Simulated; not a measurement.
# Charge state 0 of V_Si-N_C in SiC (F-43m), part 2 of 2

Wanted: the geometry of V_Si-N_C at charge 0 in SiC (F-43m), and the states that it brings. We take a cell of 54 host atoms with 1 site emptied and N put on another atom's site.

Plane-wave PAW DFT, r2SCAN; relaxation and single points of a defect supercell.

So far: Starting point; Relaxing the atoms, r2SCAN.

### Step 3. Single point on the relaxed structure

Level of this step: plane-wave PAW DFT, r2SCAN; single point of a neutral defect supercell on the structure relaxed with r2SCAN; PAW set soft_1.

This run also reports how far each state near the gap is spread, and the spin density at the nuclei.

q0_M1.point/input.yaml reads:

```yaml
crystal:
  checkpoint: "../q0_M1.relax.run"
  host: checkpoint
basis:
  ecutwfc: 500
  xc_grid: 2
hamiltonian:
  xc: r2scan
  pseudopotentials: { kind: paw, paw: { folder: soft_1 } }
kpoints:
  mp_grid: { grid: [2, 2, 2], shift: [0.5, 0.5, 0.5] }
magnetization:
  spin_polarized: true
  initial_magnetization: 1
  spin_locking: { lock_magnetization: hard }
scf:
  occupations: { method: fixed }
  max_iter: 60
output:
  forces: true
  eigenvalues: true
  charged_corrections:
    epsilon: 7.06
    static_epsilon: 10.43
    defect_position: [0.375, 0.541667, 0.708333]
  eigenstates: { localisation: true }
  populations: true
  efg: {}
  band_densities: [{ bands: [v1, v1] }, { bands: [c1, c1] }]
  write_density: true
  write_potential: true
  volumetric_format: npy
checkpoint:
  read: "../q0_M1.relax.run"
  write: "../q0_M1.point.run"
  compress: false
  write_wavefunctions: false
  write_every: 100000
```

Launch:

```console
$ dft run input.yaml --threads 4 --pin off --max-ram 7536MiB --backend cpu --events-out ev --progress --plain --runs-dir out
```

Numbers of over 12 decimals in the logs are rounded to 6 here.

What it wrote:

```text
[...]
crystal.checkpoint: the structure is that of <dir>, a `relax` run, at its step 5: its result, under r2scan at a charge of 0 e; 53 atoms read, 0 with a starting moment; crystal.structure_sha256 for this input is
[...]
Crystal: 53 atoms, lattice volume = 558.142 Å³
Basis set: ecut = 500 eV, 14163 PW (Γ), exchange–correlation on 144×144×144 points (8 copies of the dense FFT grid, shifted against one another)
Bands: 160, of which v1, the nominal top of the filled ones, is band 107 counted from 1 (106 counted from 0)
Symmetry: 1 space group operations
[...]
k-points: 4 of 8 (time reversal used)
[...]
Stability of the state it starts from, as read at its close in the collinear treatment: not read, because the mixer in use, unlike msr1, does not test its closes by its own steps (another_mixer); its run was given moments
Starting moments: Σ|m| = 1 μB on 53 of 53 sites; this step starts from the density that it was given
[...]
SCF iter   1: F=—  HF=-23555.506041 eV  |F-HF|=—  |Δ(HF+E_count)|=         —  Δρ=1.12e-6 (↑1.12e-6 ↓1.12e-6)  dr2=1.96e-8  dr2_τ=1.60e-10  dr2_m=1.81e-11  M=1.000 μB ∫|m|=2.821 μB  β_m=1.20  ethr=2.91e-11  ⟨swp⟩=3.5  Hψ=2990  notcnv=0
[...]
SCF iter   2: F=-23555.506041 eV  HF=-23555.506041 eV  |F-HF|=5.85e-9  |Δ(HF+E_count)|=   4.52e-9  Δρ=8.40e-7 (↑8.38e-7 ↓8.40e-7)  dr2=1.10e-8  dr2_τ=8.86e-11  dr2_m=1.19e-12  M=1.000 μB ∫|m|=2.821 μB  ethr=9.19e-12  ⟨swp⟩=7.0  Hψ=6046  notcnv=0
SCF 1 converged in 2 iterations: F = -23555.506041 eV  dr2 = 1.10e-8
[...]
this state was not tested for a lower state beside it, because the mixer in use, unlike msr1, does not test its closes by its own steps (another_mixer; see scf.mixing.algorithm and scf.lower_state_search)
SCF converged after 2 iterations
Magnetization: 1.0000 μB (107.0000 up, 106.0000 down)
Absolute magnetization: 2.8292 μB (∫|ρ↑−ρ↓|, with the PAW one-centre terms)
[...]
Per-site moments (μB) at R_I (Å): [(-0.000159852, 0.778178), (0.00209924, 0.778144), (-9.157539480899119e-6, 0.778144), [... 50 left out ...]
Free energy (F): -23555.506041 eV
[...]
Internal energy: -23555.506041 eV  (E = F + TS)
E sigma→0 (E₀):  -23555.506041 eV
Fermi energy:    9.091490 (↑ 9.091490, ↓ 9.066547) eV
[...]
--- Forces (eV/Å), atoms counted from 1 ---
  atom   1  Si    -0.00076936     0.00146337     0.00117793
  atom   2  C     -0.00178372    -0.00063718    -0.00008633
  [... 5 atoms left out ...]
  atom   8  C      0.00314292     0.00072218    -0.00279848
  [... 3 atoms left out ...]
  atom  12  C      0.00213253     0.00063147    -0.00081511
  [... 5 atoms left out ...]
  atom  18  C      0.00232848     0.00231629    -0.00099310
  [... 6 atoms left out ...]
  atom  25  Si    -0.00449744    -0.00120828     0.00114614
  [... 2 atoms left out ...]
  atom  28  C     -0.00084083    -0.00005457     0.00173065
  atom  29  Si    -0.00293214    -0.00133037    -0.00440350
  atom  30  N      0.00604158    -0.00224359     0.00241942
  [... 3 atoms left out ...]
  atom  34  C     -0.00200195     0.00164751     0.00081689
  atom  35  C      0.00073573     0.00268218    -0.00004034
  [... 10 atoms left out ...]
  atom  46  Si    -0.00164619     0.00206596     0.00029620
  [... 7 atoms left out ...]
  max |Σ_I F_I| component: 2.62e-3 eV/Å
--- PAW observables at the nuclei: V_zz in 10²¹ V/m², potentials from the cell's mean, atoms counted from 1 ---
  [... 14 lines on atoms farther from the defect left out ...]
  atom   8  C  V_zz =    +0.369101   η = 0.3973   by run symmetry: allowed
            electrostatic potential = -417.966274 V   contact ρ = 865.460139 e/Å³   contact ρ_s (e/Å³): all electrons +0.007563, valence +0.009764
  [... 6 lines on atoms farther from the defect left out ...]
  atom  12  C  V_zz =    +0.407925   η = 0.2450   by run symmetry: allowed
[...]
atom  18  C  V_zz =    +3.613780   η = 0.0228   by run symmetry: allowed
[...]
atom  25  Si V_zz =    +1.770512   η = 0.4520   by run symmetry: allowed
[...]
atom  28  C  V_zz =    +0.403055   η = 0.2758   by run symmetry: allowed
[...]
atom  29  Si V_zz =    +1.817374   η = 0.4200   by run symmetry: allowed
[...]
atom  30  N  V_zz =    -5.125133   η = 0.0075   by run symmetry: allowed
[...]
atom  34  C  V_zz =    +4.237038   η = 0.0219   by run symmetry: allowed
[...]
atom  35  C  V_zz =    +3.679387   η = 0.0186   by run symmetry: allowed
[...]
atom  46  Si V_zz =    +1.779749   η = 0.4564   by run symmetry: allowed
[...]
--- Band table (eV; the first three rows and the last of 8) ---
[...]
[... further k-points left out ...]
--- Löwdin populations: 53 sites ---
  site symbol       q [e]    m [muB]
     0     Si      2.9442    -0.0006
     1      C      4.9692     0.0034
  [... 5 atoms left out ...]
     7      C      4.9700     0.0041
  [... 3 atoms left out ...]
    11      C      4.9701     0.0049
  [... 5 atoms left out ...]
    17      C      4.7526     0.7889
  [... 6 atoms left out ...]
    24     Si      2.8556    -0.0057
  [... 2 atoms left out ...]
    27      C      4.9701    -0.0038
    28     Si      2.8546     0.0030
    29      N      5.8922     0.0256
  [... 3 atoms left out ...]
    33      C      4.7426    -0.7137
    34      C      4.7534     0.7847
  [... 10 atoms left out ...]
    45     Si      2.8557     0.0028
  [... 7 atoms left out ...]
  spilling = 0.010462 (of n_electrons = 213.000000)
--- Band densities, each state counted as filled ---
  window                                       electrons  max residual (eV)  cut levels
  bands: [v1, v1]                    1.000000 + 1.000000             2.6e-5           0
  bands: [c1, c1]                    1.000000 + 1.000000             2.1e-5           0
```

Run time: 43 s. Hardware: 4 threads of Arm Neoverse V2, shared host; peak memory 2.7 GiB.

From eigenstates.tsv, first k-point; energies on the run's zero. The participation number counts the atoms that a state is spread over, of 53; bands count from 0.

```
spin  band  energy (eV)  occupation  participation  largest share on  share
down   100        8.132        1.00           36.6               C37   0.05
down   101        8.253        1.00           32.5                C2   0.06
down   102        8.281        1.00           35.5               C35   0.06
down   103        8.592        1.00           26.7               C34   0.10
down   104        8.734        1.00           34.8               C37   0.05
down   105        9.066        1.00           14.4               C34   0.18
down   106       10.390        0.00            6.4               C35   0.35
down   107       11.103        0.00            4.8               C18   0.41
down   108       11.946        0.00           47.0               Si9   0.04
down   109       11.992        0.00           48.0              Si11   0.03
down   110       12.022        0.00           45.9               C35   0.05
  up   101        8.214        1.00           32.7               C16   0.06
  up   102        8.244        1.00           36.1               C41   0.05
  up   103        8.539        1.00           25.4               N30   0.12
  up   104        8.685        1.00           33.5               C35   0.07
  up   105        8.840        1.00           13.8               C35   0.23
  up   106        9.091        1.00            9.9               C18   0.27
  up   107       10.768        0.00            3.3               C34   0.54
  up   108       11.929        0.00           48.1               Si9   0.03
  up   109       11.950        0.00           47.2               Si9   0.04
  up   110       11.990        0.00           48.0              Si11   0.03
  up   111       12.728        0.00           43.8              Si33   0.04
```

Under r2SCAN at the first k-point of a 2×2×2 shifted mesh, the highest filled state is spin up, spread over 10 of 53 atoms, and the lowest empty one, 1.30 eV above it, is spin down, spread over 6 of 53 atoms.

Valence electrons by atom (Löwdin), nearest atoms first, with the excess over far atoms of the same element, which can also hold differences between inequivalent host sites (the log counts sites from 0):

```
atom  distance from the centre (Å)  electrons  excess
 N30                          1.14      5.892       -
Si29                          2.33      2.855  -0.093
Si25                          2.34      2.856  -0.092
Si46                          2.34      2.856  -0.092
 C18                          2.56      4.753  -0.214
 C34                          2.56      4.743  -0.224
 C35                          2.56      4.753  -0.213
  C8                          3.19      4.970   0.003
```

The largest moments in the atoms' spheres: C18 0.40, C35 0.40, C34 -0.35, C53 0.06, C41 0.03, C24 0.03 μB.

Spin density in the bc plane at fractional x = 0.375, through the centre, with atoms of Si and C and N within 0.45 Å of it.

Ten even steps from '0' (-0.39 e/Å³) to '9' (0.44 e/Å³), each cell a mean:
```
44444444444444444444444444
44444444444444444444444444
44444444444444444444554444
44444444444444444554555444
44444444444444445566555544
45544444444544444579855544
45544444444444444567964444
44444444444444444455665444
44444444444444444444555444
44444444444444444444444444
44444444444444444433444444
44444444444444444322344444
44444444444444444320134444
44444444444444444431134444
44444444444444444444444444
44444444444444444444334444
44444444444444444444433444
44444444444444444444444444
44444444444444444444444444
44444444444444444444444444
44444444444444444444444444
44444444444444444454444444
44444444444444444445444444
44444444444444444444444444
```
Columns run along b (9.2 Å), rows up along c (9.2 Å). Atoms in or near the plane, at fractional coordinates: Si at (0.00, 0.00), C at (0.08, 0.08), Si at (0.00, 0.33), C at (0.09, 0.42), Si at (0.00, 0.66), C at (0.08, 0.75), Si at (0.33, 0.99), C at (0.42, 0.08), Si at (0.33, 0.33), C at (0.42, 0.42), Si at (0.33, 0.67), N at (0.39, 0.76), Si at (0.67, 0.00), C at (0.75, 0.08) and more.

Valence density in the bc plane at fractional x = 0.375, through the centre, with atoms of Si and C and N within 0.45 Å of it. It is the smooth field of the valence electrons, not physical close to the nuclei.

Values in e/Å³, 13 rows by 16 columns, each cell a mean:
```
0.3 0.4 0.3 0.3 0.3 0.3 0.3 0.3 0.3 0.3 0.3 0.4 0.4 0.3 0.3 0.3
0.8 0.7 0.3 0.1 0.3 0.8 0.8 0.3 0.1 0.1 0.4 0.9 0.7 0.2 0.1 0.3
1.0 1.5 0.9 0.3 0.3 1.2 2.3 1.2 0.2 0.1 0.2 0.9 1.5 0.9 0.3 0.3
0.7 1.3 1.3 0.8 0.4 0.6 1.5 1.4 0.4 0.1 0.1 0.3 0.8 1.2 0.7 0.4
0.3 0.5 0.5 0.5 0.3 0.2 0.4 0.4 0.2 0.1 0.0 0.0 0.1 0.3 0.4 0.3
0.6 0.5 0.2 0.1 0.2 0.6 0.6 0.3 0.1 0.0 0.1 0.1 0.1 0.1 0.1 0.3
0.9 1.3 0.6 0.2 0.2 0.7 1.3 0.9 0.3 0.1 0.2 0.5 0.5 0.3 0.1 0.3
0.9 1.5 1.4 0.7 0.4 0.6 1.3 1.5 0.9 0.4 0.4 1.1 1.5 1.1 0.5 0.4
0.4 0.7 0.8 0.7 0.4 0.3 0.6 0.7 0.7 0.5 0.2 0.6 0.9 0.9 0.7 0.3
0.4 0.4 0.2 0.2 0.3 0.4 0.4 0.3 0.2 0.3 0.4 0.5 0.4 0.2 0.3 0.3
0.9 1.0 0.4 0.1 0.2 0.6 1.0 0.5 0.2 0.2 0.5 1.0 0.8 0.3 0.1 0.3
0.9 1.6 1.2 0.5 0.3 0.7 1.4 1.4 0.7 0.3 0.5 1.2 1.5 0.9 0.4 0.4
0.6 1.0 1.1 0.8 0.4 0.4 0.9 1.1 0.9 0.5 0.3 0.7 1.1 1.0 0.7 0.3
```
Columns run along b (9.2 Å), rows up along c (9.2 Å). Atoms in or near the plane, at fractional coordinates: Si at (0.00, 0.00), C at (0.08, 0.08), Si at (0.00, 0.33), C at (0.09, 0.42), Si at (0.00, 0.66), C at (0.08, 0.75), Si at (0.33, 0.99), C at (0.42, 0.08), Si at (0.33, 0.33), C at (0.42, 0.42), Si at (0.33, 0.67), N at (0.39, 0.76), Si at (0.67, 0.00), C at (0.75, 0.08) and more.

Electrostatic potential energy in the bc plane at fractional x = 0.375, through the centre, with atoms of Si and C and N within 0.45 Å of it. With pseudopotentials it is smooth inside the atoms' cores, unlike the true potential.

Ten even steps from '0' (-31 eV) to '9' (15 eV), each cell a mean:
```
21588851222788841214888721
12589984112689874114799863
65789998645789998656889987
76689998855799999875689998
72148888731389999961158888
73005765651169999983016767
46314731245469999997446522
24677731214789999999887512
21588862212689999999999731
11589985212689999999999863
55689998756789999999999987
76689999875689999988999998
72148888861158888874589888
73005766761016766761047766
45314732255225622353016522
23667731225777621236546512
21588851212788841214788731
11589985212689874114789863
65789998755789988656899987
76689999876789999866789998
72148888861268888841278888
73005776761016766750037766
46314742355115621364136522
14777731225767611236777512
```
Columns run along b (9.2 Å; values clipped at the 3rd and 97th percentile), rows up along c (9.2 Å). Atoms in or near the plane, at fractional coordinates: Si at (0.00, 0.00), C at (0.08, 0.08), Si at (0.00, 0.33), C at (0.09, 0.42), Si at (0.00, 0.66), C at (0.08, 0.75), Si at (0.33, 0.99), C at (0.42, 0.08), Si at (0.33, 0.33), C at (0.42, 0.42), Si at (0.33, 0.67), N at (0.39, 0.76), Si at (0.67, 0.00), C at (0.75, 0.08) and more.

From the caveats of place-levels on the r2SCAN run of this state at a 2×2×2 shifted mesh, each cut to its opening words:

- charge 0 (1 μB): flagged: stability check not made

### Step 4. What came out

```yaml
charge: 0
total_moment: 1.00 μB, locked in the input
energy_gained_in_the_first_finished_relaxation_of_this_state_as_set_up: 2.65 eV, from the randomly displaced start
largest_displacement_from_the_ideal_sites: 0.20 Å
atoms_nearest_to_the_centre: N 1.14, Si 2.33, Si 2.34, Si 2.34, C 2.56, C 2.56, C 2.56 Å
highest_filled_state_at_the_first_k_point: spin up, spread over 10 of 53 atoms
lowest_empty_state_at_the_first_k_point: 1.30 eV above it, spin down, spread over 6 of 53 atoms
```

At charge 0 the cell relaxes by 2.65 eV from its start (a figure that depends in part on that start) in its first finished relaxation; after the last one (r2SCAN) atoms stand up to 0.20 Å from the ideal sites; at the first k-point the highest filled state is spread over 10 of 53 atoms and the lowest empty one lies 1.30 eV above it. place-levels (r2SCAN) holds charge 0 at 1 μB, and puts (+1/0) at -0.08 eV and (0/−1) at 1.25 eV above the valence top, with a gap of 1.71 eV. The energy fell by 2.646 eV from the randomly displaced start; against the sites as typed, N30 ends farthest off, by 0.20 Å, once the mean shift is taken out. Limits: r2SCAN makes the gap too small and tends to spread out bound carriers.

[Logs are printed without paths, hosts, clocks, repeated set-up lines and the standing remarks that a program may print on its own settings, such as how far it seeks lower states.]

[Hosts, paths, dates, database ids (printed as entryN), source tags and the programs' standing remarks are cut or masked in the printed files.]

[A defect's name tells the site on which it was built; relaxed atoms can leave that site.]

[For some hosts the program warned that the k-mesh of the response run may be too coarse for force constants and the static dielectric constant; such warnings are not shown here.]
